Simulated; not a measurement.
## Tc of Cs (Im-3m) from its phonons

Wanted: λ, ω_log and Tc of Cs (Im-3m). The cell shown first is a relaxed one, from steps not shown here.

Program: an electronic-structure code. Level of theory: DFT PBE, scalar-relativistic, plane waves, PseudoDojo norm-conserving pseudopotentials, in the first sound run; inputs show where later runs differ. Results are calculated unless marked as measured.

## Step 1: The cell after earlier relaxation steps

It takes space group Im-3m (No. 229, cubic). Conventional cell: a = 6.159 Å, b = 6.159 Å, c = 6.159 Å, α = 90.00°, β = 90.00°, γ = 90.00°.

## Step 2: Resistivity: PseudoDojo files

The run that gives the couplings also evaluates McMillan's and Allen and Dynes's formulas and, where asked, the Eliashberg equations, over a range of μ*.

File input.yaml:

```yaml
crystal:
  lattice:
    - [-3.0796505129, 3.0796505129, 3.0796505129]
    - [3.0796505129, -3.0796505129, 3.0796505129]
    - [3.0796505129, 3.0796505129, -3.0796505129]
  atoms:
    - { symbol: Cs, position: [0.0, 0.0, 0.0] }
kpoints:
  mp_grid: { grid: [6, 6, 6] }
hamiltonian:
  xc: pbe
  pseudopotentials: { kind: nc, accuracy: standard }
scf:
  occupations: { method: methfessel_paxton, width: 0.2 }
output:
  eigenvalues: true
phonons:
  method: dfpt
  qmesh: [2, 2, 2]
  temperatures: { t_max: 1000, t_step: 50 }
  qpath:
    path:
      - [[0.0, 0.0, 0.0], [0.5, -0.5, 0.5], [0.0, 0.0, 0.5], [0.0, 0.0, 0.0], [0.25, 0.25, 0.25], [0.5, -0.5, 0.5]]
      - [[0.25, 0.25, 0.25], [0.0, 0.0, 0.5]]
    npoints: 10
  electrical_resistivity:
    mesh: [8, 8, 8]
    temperatures: [20.0, 50.0, 80.0, 100.0, 150.0, 200.0, 273.0, 300.0, 400.0, 500.0, 600.0, 800.0]
  superconductivity: { mesh: [8, 8, 8], eliashberg_equations: false }
```

Command:

```console
$ dft run input.yaml --threads 4 --pin off --max-ram 10240MiB --backend cpu --events-out ev --progress --plain --runs-dir out
```

Numbers of over 12 decimals in the logs are rounded to 6 here.

What it wrote:

```text
Engine: dft, x86_64-unknown-linux-gnu
Pseudopotentials: kind: nc
Pseudopotential: Cs, nc, valence charge 9, recommended cutoff 680.284656 eV (normal), Cs.nc.paw (PseudoDojo's, or run here from an input of PseudoDojo's; its table is named by hamiltonian.pseudopotentials.accuracy)
Functional definition: PBE
  parameter kappa = 0.804
  parameter beta = 0.066725
  exchange = pbe_x(kappa = kappa, mu = beta*pi^2/3)
  correlation = pbe_c(beta = beta)
Crystal: 1 atoms, lattice volume = 116.833 Å³
Basis set: ecut = 680.284656 eV, 4729 PW (Γ), exchange–correlation on 96×96×96 points (8 copies of the dense FFT grid, shifted against one another)
Bands: 9, of which v1, the nominal top of the filled ones, is band 5 counted from 1 (4 counted from 0)
Symmetry: 48 space group operations
k-points: 16 of 216
Non-local potential: Cs, projectors of the file, l = 0: 2, l = 1: 2, l = 2: 2, l = 3: 2
Initial density: superposition of atomic densities (chi_scale 0.1, normalization cell)
Initial wavefunctions: pseudopotential atomic-orbital guess
Functional: x = pbe(κ = 0.804, μ = 0.219515), c = pbe(β = 0.066725)
SCF iter   1: F=—  HF=-636.104473 eV  |F-HF|=—  |Δ(HF+E_count)|=         —  Δρ=2.13e-3  dr2=1.89e-2  ethr=3.10e-3  ⟨swp⟩=6.2  Hψ=1243  notcnv=0
preconditioner: auto → Kerker (q_TF=auto, 1.780 Å⁻¹)  [metal: Δε(μ)=0.136 eV  Ē_g=2.747 eV  σ=0.200 eV  W_gap=0.50  n_scr=12 (ndim 8)  ℏωp=3.4 eV  f_vac=0.000  D(μ)=2.16/eV (n_scr^D=12)]
SCF iter   2: F=—  HF=-636.101764 eV  |F-HF|=—  |Δ(HF+E_count)|=   2.71e-3  S|Δr|=    0.00e0  Δρ=1.40e-3  dr2=9.44e-3  ethr=2.10e-4  ⟨swp⟩=1.0  Hψ=272  notcnv=0
SCF iter   3: F=—  HF=-636.100148 eV  |F-HF|=—  |Δ(HF+E_count)|=   1.62e-3  S|Δr|=    0.00e0  Δρ=5.51e-4  dr2=7.12e-4  ethr=1.05e-4  ⟨swp⟩=2.3  Hψ=204  notcnv=0
SCF iter   4: F=—  HF=-636.100410 eV  |F-HF|=—  |Δ(HF+E_count)|=   2.62e-4  S|Δr|=    0.00e0  Δρ=2.24e-4  dr2=3.45e-5  ethr=7.91e-6  ⟨swp⟩=2.5  Hψ=215  notcnv=0
SCF iter   5: F=—  HF=-636.100406 eV  |F-HF|=—  |Δ(HF+E_count)|=   3.63e-6  S|Δr|=    0.00e0  Δρ=2.92e-5  dr2=1.26e-6  ethr=3.84e-7  ⟨swp⟩=2.3  Hψ=214  notcnv=0
SCF iter   6: F=—  HF=-636.100394 eV  |F-HF|=—  |Δ(HF+E_count)|=   1.22e-5  S|Δr|=    0.00e0  Δρ=5.63e-6  dr2=6.83e-8  ethr=1.40e-8  ⟨swp⟩=1.9  Hψ=162  notcnv=0
SCF iter   7: F=—  HF=-636.100394 eV  |F-HF|=—  |Δ(HF+E_count)|=   1.64e-7  S|Δr|=    0.00e0  Δρ=9.46e-7  dr2=1.10e-9  ethr=7.59e-10  ⟨swp⟩=2.3  Hψ=210  notcnv=0
SCF iter   8: F=—  HF=-636.100394 eV  |F-HF|=—  |Δ(HF+E_count)|=   4.01e-9  S|Δr|=    0.00e0  Δρ=1.14e-7  dr2=1.29e-11  ethr=1.23e-11  ⟨swp⟩=2.4  Hψ=223  notcnv=0
SCF iter   9: F=-636.100394 eV  HF=-636.100394 eV  |F-HF|=2.61e-12  |Δ(HF+E_count)|=  4.59e-11  S|Δr|=    0.00e0  Δρ=2.35e-8  dr2=4.61e-13  ethr=1.00e-12  ⟨swp⟩=8.1  Hψ=919  notcnv=0
SCF 1 converged in 9 iterations: F = -636.100394 eV  dr2 = 4.61e-13
NSCF: frozen V_eff on 16 k-points
NSCF: frozen V_eff on 30 k-points
DFPT response loops at q = (0, 0, 0) (fractional): preconditioner auto → Kerker (q_TF=auto, 1.780 Å⁻¹) (partly filled bands, converged f_vac=0.000); β = 1.00, the filter's whole step (`scf.mixing.beta` (0.50) is not read by the response loops under this deck's `scf.mixing.preconditioner`; to damp them name `kerker` or `kerker_dos`, under which they read `scf.mixing.beta`, and type it under 1.00, their step now; both keys bind the ground state too); Broyden in place of MSR1
NSCF: frozen V_eff on 136 k-points
DFPT response loops at q = (0, 0, -0.5) (fractional): mixed as the last ones told, above
NSCF: frozen V_eff on 60 k-points
DFPT response loops at q = (-0.5, -0.5, -0.5) (fractional): mixed as the last ones told, above
SCF iter   1: F=—  HF=-636.104473 eV  |F-HF|=—  |Δ(HF+E_count)|=         —  Δρ=2.13e-3  dr2=1.89e-2  ethr=3.10e-3  ⟨swp⟩=6.2  Hψ=1243  notcnv=0
SCF iter   2: F=—  HF=-636.101764 eV  |F-HF|=—  |Δ(HF+E_count)|=   2.71e-3  S|Δr|=    0.00e0  Δρ=1.40e-3  dr2=9.44e-3  ethr=2.10e-4  ⟨swp⟩=1.0  Hψ=272  notcnv=0
SCF iter   3: F=—  HF=-636.100148 eV  |F-HF|=—  |Δ(HF+E_count)|=   1.62e-3  S|Δr|=    0.00e0  Δρ=5.51e-4  dr2=7.12e-4  ethr=1.05e-4  ⟨swp⟩=2.3  Hψ=204  notcnv=0
SCF iter   4: F=—  HF=-636.100410 eV  |F-HF|=—  |Δ(HF+E_count)|=   2.62e-4  S|Δr|=    0.00e0  Δρ=2.24e-4  dr2=3.45e-5  ethr=7.91e-6  ⟨swp⟩=2.5  Hψ=215  notcnv=0
SCF iter   5: F=—  HF=-636.100406 eV  |F-HF|=—  |Δ(HF+E_count)|=   3.63e-6  S|Δr|=    0.00e0  Δρ=2.92e-5  dr2=1.26e-6  ethr=3.84e-7  ⟨swp⟩=2.3  Hψ=214  notcnv=0
SCF iter   6: F=—  HF=-636.100394 eV  |F-HF|=—  |Δ(HF+E_count)|=   1.22e-5  S|Δr|=    0.00e0  Δρ=5.63e-6  dr2=6.83e-8  ethr=1.40e-8  ⟨swp⟩=1.9  Hψ=162  notcnv=0
SCF iter   7: F=—  HF=-636.100394 eV  |F-HF|=—  |Δ(HF+E_count)|=   1.64e-7  S|Δr|=    0.00e0  Δρ=9.46e-7  dr2=1.10e-9  ethr=7.59e-10  ⟨swp⟩=2.3  Hψ=210  notcnv=0
SCF iter   8: F=—  HF=-636.100394 eV  |F-HF|=—  |Δ(HF+E_count)|=   4.01e-9  S|Δr|=    0.00e0  Δρ=1.14e-7  dr2=1.29e-11  ethr=1.23e-11  ⟨swp⟩=2.4  Hψ=223  notcnv=0
SCF iter   9: F=-636.100394 eV  HF=-636.100394 eV  |F-HF|=2.61e-12  |Δ(HF+E_count)|=  4.63e-11  S|Δr|=    0.00e0  Δρ=2.42e-8  dr2=4.77e-13  ethr=1.00e-12  ⟨swp⟩=3.0  Hψ=340  notcnv=0
SCF 2 converged in 9 iterations: F = -636.100394 eV  dr2 = 4.77e-13
NSCF: frozen V_eff on 29 k-points
SCF converged after 9 iterations
Stability not checked: this state was not tested for a lower state beside it, because cold or Methfessel-Paxton smearing, or corrected tetrahedra, fill the levels in a way that the test cannot read (fill_not_monotonic; see scf.lower_state_search)
Free energy (F): -636.100394 eV
Harris-Foulkes:  -636.100394 eV  (|F-HF|=2.61e-12)
Internal energy: -636.090084 eV  (E = F + TS)
E sigma→0 (E₀):  -636.097817 eV
Entropy (-TS):   -0.010311 eV (-10.311 meV/atom)
Fermi energy:    2.184092 eV
--- Per-component energies (eV) ---
  E_band       = -92.692213
  E_kinetic    = 139.070891
  E_local      = -471.270135  (includes V_loc(G=0)·N_el)
  E_nonlocal   = 89.115571
  E_hartree    = 137.522508
  E_xc         = -185.952693
  E_vxc        = -124.653558  (∫ρ·V_xc dr)
  E_ewald      = -344.576225
  E_smearing   = -0.010311  (= −TS)
  E_closure    = 0.000000  (closes the sum)
  Σ components = -636.100394   (vs F -636.100394, Δ=0.00e0)
--- Band table (eV; the first three rows and the last of 16) ---
  k-point 0: bands = ["-21.6917", "-8.4347", "-8.4347", "-8.4347", "0.5176", "4.6639", "4.6639", "4.6639", "5.5120"]
  k-point 1: bands = ["-21.6902", "-8.4681", "-8.4456", "-8.4348", "0.8133", "4.3087", "4.3815", "4.9602", "5.2863"]
  k-point 2: bands = ["-21.6871", "-8.5329", "-8.4673", "-8.4348", "1.5772", "3.5214", "3.9826", "5.4385", "5.6042"]
[...]
400.00      4.8669e1              no      4.8669e1      4.8669e1      4.8669e1        5.8322e1          4.4049e1
    500.00      6.0583e1              no      6.0583e1      6.0583e1      6.0583e1        7.1968e1          5.4979e1
    600.00      7.2419e1              no      7.2419e1      7.2419e1      7.2419e1        8.5347e1          6.5911e1
    800.00      9.5593e1              no      9.5593e1      9.5593e1      9.5593e1        1.1165e2          8.7518e1
  mean free path at 20 K (of a tensor a third of its trace): 189 nm by what each carries, 150 by the Fermi surface alone
  Hall coefficient in a weak field at 20 K (a third of the trace): -6.064e-10 m³/C (as a tensor it moves by 3.1 % between the two finest meshes); by each state's relaxation time: -6.488e-10 m³/C; by a constant relaxation time: -5.807e-10 m³/C
  mean free path at 50 K (of a tensor a third of its trace): 61.8 nm by what each carries, 52.2 by the Fermi surface alone
  Hall coefficient in a weak field at 50 K (a third of the trace): -5.973e-10 m³/C (as a tensor it moves by 16.9 % between the two finest meshes); by each state's relaxation time: -6.213e-10 m³/C; by a constant relaxation time: -5.781e-10 m³/C
  mean free path at 80 K (of a tensor a third of its trace): 37.7 nm by what each carries, 32.0 by the Fermi surface alone
  Hall coefficient in a weak field at 80 K (a third of the trace): -5.994e-10 m³/C (as a tensor it moves by 23.9 % between the two finest meshes); by each state's relaxation time: -6.216e-10 m³/C; by a constant relaxation time: -5.770e-10 m³/C
  mean free path at 100 K (of a tensor a third of its trace): 29.9 nm by what each carries, 25.4 by the Fermi surface alone
  Hall coefficient in a weak field at 100 K (a third of the trace): -6.021e-10 m³/C (as a tensor it moves by 21.0 % between the two finest meshes); by each state's relaxation time: -6.239e-10 m³/C; by a constant relaxation time: -5.764e-10 m³/C
  mean free path at 150 K (of a tensor a third of its trace): 19.7 nm by what each carries, 16.6 by the Fermi surface alone
  Hall coefficient in a weak field at 150 K (a third of the trace): -6.088e-10 m³/C (as a tensor it moves by 15.5 % between the two finest meshes); by each state's relaxation time: -6.303e-10 m³/C; by a constant relaxation time: -5.750e-10 m³/C
  mean free path at 200 K (of a tensor a third of its trace): 14.7 nm by what each carries, 12.4 by the Fermi surface alone
  Hall coefficient in a weak field at 200 K (a third of the trace): -6.150e-10 m³/C (as a tensor it moves by 12.2 % between the two finest meshes); by each state's relaxation time: -6.371e-10 m³/C; by a constant relaxation time: -5.734e-10 m³/C
  mean free path at 273 K (of a tensor a third of its trace): 10.8 nm by what each carries, 9.05 by the Fermi surface alone
  Hall coefficient in a weak field at 273 K (a third of the trace): -6.162e-10 m³/C (as a tensor it moves by 8.8 % between the two finest meshes); by each state's relaxation time: -6.380e-10 m³/C; by a constant relaxation time: -5.708e-10 m³/C
  mean free path at 300 K (of a tensor a third of its trace): 9.84 nm by what each carries, 8.25 by the Fermi surface alone
  Hall coefficient in a weak field at 300 K (a third of the trace): -6.166e-10 m³/C (as a tensor it moves by 8.1 % between the two finest meshes); by each state's relaxation time: -6.387e-10 m³/C; by a constant relaxation time: -5.698e-10 m³/C
  mean free path at 400 K (of a tensor a third of its trace): 7.46 nm by what each carries, 6.23 by the Fermi surface alone
  Hall coefficient in a weak field at 400 K (a third of the trace): -6.190e-10 m³/C (as a tensor it moves by 6.8 % between the two finest meshes); by each state's relaxation time: -6.415e-10 m³/C; by a constant relaxation time: -5.660e-10 m³/C
  mean free path at 500 K (of a tensor a third of its trace): 6.02 nm by what each carries, 5.00 by the Fermi surface alone
  Hall coefficient in a weak field at 500 K (a third of the trace): -6.215e-10 m³/C (as a tensor it moves by 4.3 % between the two finest meshes); by each state's relaxation time: -6.444e-10 m³/C; by a constant relaxation time: -5.623e-10 m³/C
  mean free path at 600 K (of a tensor a third of its trace): 5.05 nm by what each carries, 4.18 by the Fermi surface alone
  Hall coefficient in a weak field at 600 K (a third of the trace): -6.225e-10 m³/C (as a tensor it moves by 7.2 % between the two finest meshes); by each state's relaxation time: -6.457e-10 m³/C; by a constant relaxation time: -5.586e-10 m³/C
  mean free path at 800 K (of a tensor a third of its trace): 3.86 nm by what each carries, 3.17 by the Fermi surface alone
  Hall coefficient in a weak field at 800 K (a third of the trace): -6.251e-10 m³/C (as a tensor it moves by 7.0 % between the two finest meshes); by each state's relaxation time: -6.494e-10 m³/C; by a constant relaxation time: -5.516e-10 m³/C
  the resistivity times a path that all electrons share, by the Fermi surface of the deck's mesh alone (a third of the trace): 3.030e-15 Ω·m²
  not converged in the mesh (λ; λ_tr; the resistivity at 20 K by 69.01 %; the resistivity at 50 K by 48.08 %; the resistivity at 80 K by 45.51 %; the resistivity at 100 K by 52.36 %; the resistivity at 150 K by 46.92 %; the resistivity at 200 K by 45.16 %; the resistivity at 273 K by 43.17 %; the resistivity at 300 K by 41.83 %; the resistivity at 400 K by 41.01 %; the resistivity at 500 K by 38.00 %; the resistivity [...]
  vibrations of 8 cells: unjudged by the run; compare a larger repeat
  the changes of the potential over all sites missed a rigid shift's by 0.00 % (the site terms' by 0.00 %)
  between the force constants' wavevectors the phonons are obtained by Fourier interpolation alone: along a vector of fewer than three repeats the shortest translation of the supercell is 10.668 Å, and under 13.335 Å the phonon self-energy is left out by default: enlarge phonons.supercell (under dfpt, phonons.qmesh)
--- Superconductivity: potentials and phonons of a 2×2×2 supercell ---
  pairing by harmonic phonons, in the closed forms alone; spin fluctuations are left out, and so is spin–orbit coupling
           mesh         λ    ħω_log (meV)  μ* declared at (meV)
          8×8×8    0.2638           1.454                2.269
          4×4×4    0.7955           0.967                1.832
  λ by the species' shares of the modes' patterns: Cs 0.2638
  transition temperature on the deck's mesh (K), isotropic and anisotropic, restricted to the Fermi surface (FSR) and over the full bandwidth (FBW), and the last with the density of states resolved in a narrower window:
        μ*   McMillan   Allen–Dynes      iso. FSR      iso. FBW    aniso. FSR    aniso. FBW  narrow window
      0.08      0.006         0.006             -             -             -             -              -
      0.10      0.002         0.002             -             -             -             -              -
      0.12      0.000         0.000             -             -             -             -              -
      0.13      0.000         0.000             -             -             -             -              -
      0.14      0.000         0.000             -             -             -             -              -
      0.16      0.000         0.000             -             -             -             -              -
      0.20      0.000         0.000             -             -             -             -              -
  not judged without the Eliashberg equations: between neighbouring meshes, the two finest first, λ moves by 201.60 %
  vibrations of 8 cells: unjudged by the run; compare a larger repeat
  the changes of the potential over all sites missed a rigid shift's by 0.00 % (the site terms' by 0.00 %)
  between the force constants' wavevectors the phonons are obtained by Fourier interpolation alone: along a vector of fewer than three repeats the shortest translation of the supercell is 10.668 Å, and under 13.335 Å the phonon self-energy is left out by default: enlarge phonons.supercell (under dfpt, phonons.qmesh)
```

Elapsed: 14 s, on 4 threads of Intel Xeon 6975P-C (Granite Rapids), shared host; peak memory 1.4 GiB; 48 s of CPU time.

Numbers from this step:

```
volume per atom                                                                : 116.8 Å³
metallic on mesh                                                               : yes
gap on the k-mesh                                                              : 0 eV
zero point energy                                                              : 0.004106 eV/cell
share of imaginary modes in the plain interpolation between solved wavevectors : 0
highest frequency, solved or plainly interpolated                              : 35.12 cm⁻¹
Debye temperature (second moment)                                              : 44 K
resistivity at 300 K                                                           : 36.72 μΩ cm
coupling constant λ                                                            : 0.2638
density of states at the Fermi level                                           : 0.6498 states/eV a spin and cell
log mean phonon energy ħω_log                                                  : 1.454 meV
transport coupling constant λ_tr                                               : 0.3082, 0.3082, 0.3082 (xx, yy, zz)
Drude plasma energy                                                            : 3.052, 3.052, 3.052 eV (xx, yy, zz)
resistivity times mean free path                                               : 30.3, 30.3, 30.3 × 10⁻¹⁶ Ω m² (xx, yy, zz)
second-moment phonon energy ħω₂                                                : 2.269 meV
coupling λ by branch                                                           : 0.15, 0.0386, 0.0747 (branches by rank of frequency)
```

An empty cell: under 1 mK by a formula, or no transition down to the floor of the Eliashberg search. Transition temperatures:

```csv
μ*,McMillan Tc (K),Allen–Dynes Tc (K)
0.08,0.00636,0.00643
0.1,0.00189,0.0019
0.12,-,-
0.13,-,-
0.14,-,-
0.16,-,-
0.2,-,-
```

(Continued in part 2 of 2.)

[Logs are printed without paths, hosts, clocks, repeated set-up lines and the standing remarks that a program may print on its own settings, such as how far it seeks lower states.]

[Hosts, paths, dates, database ids (printed as entryN), source tags and the programs' standing remarks are cut or masked in the printed files.]
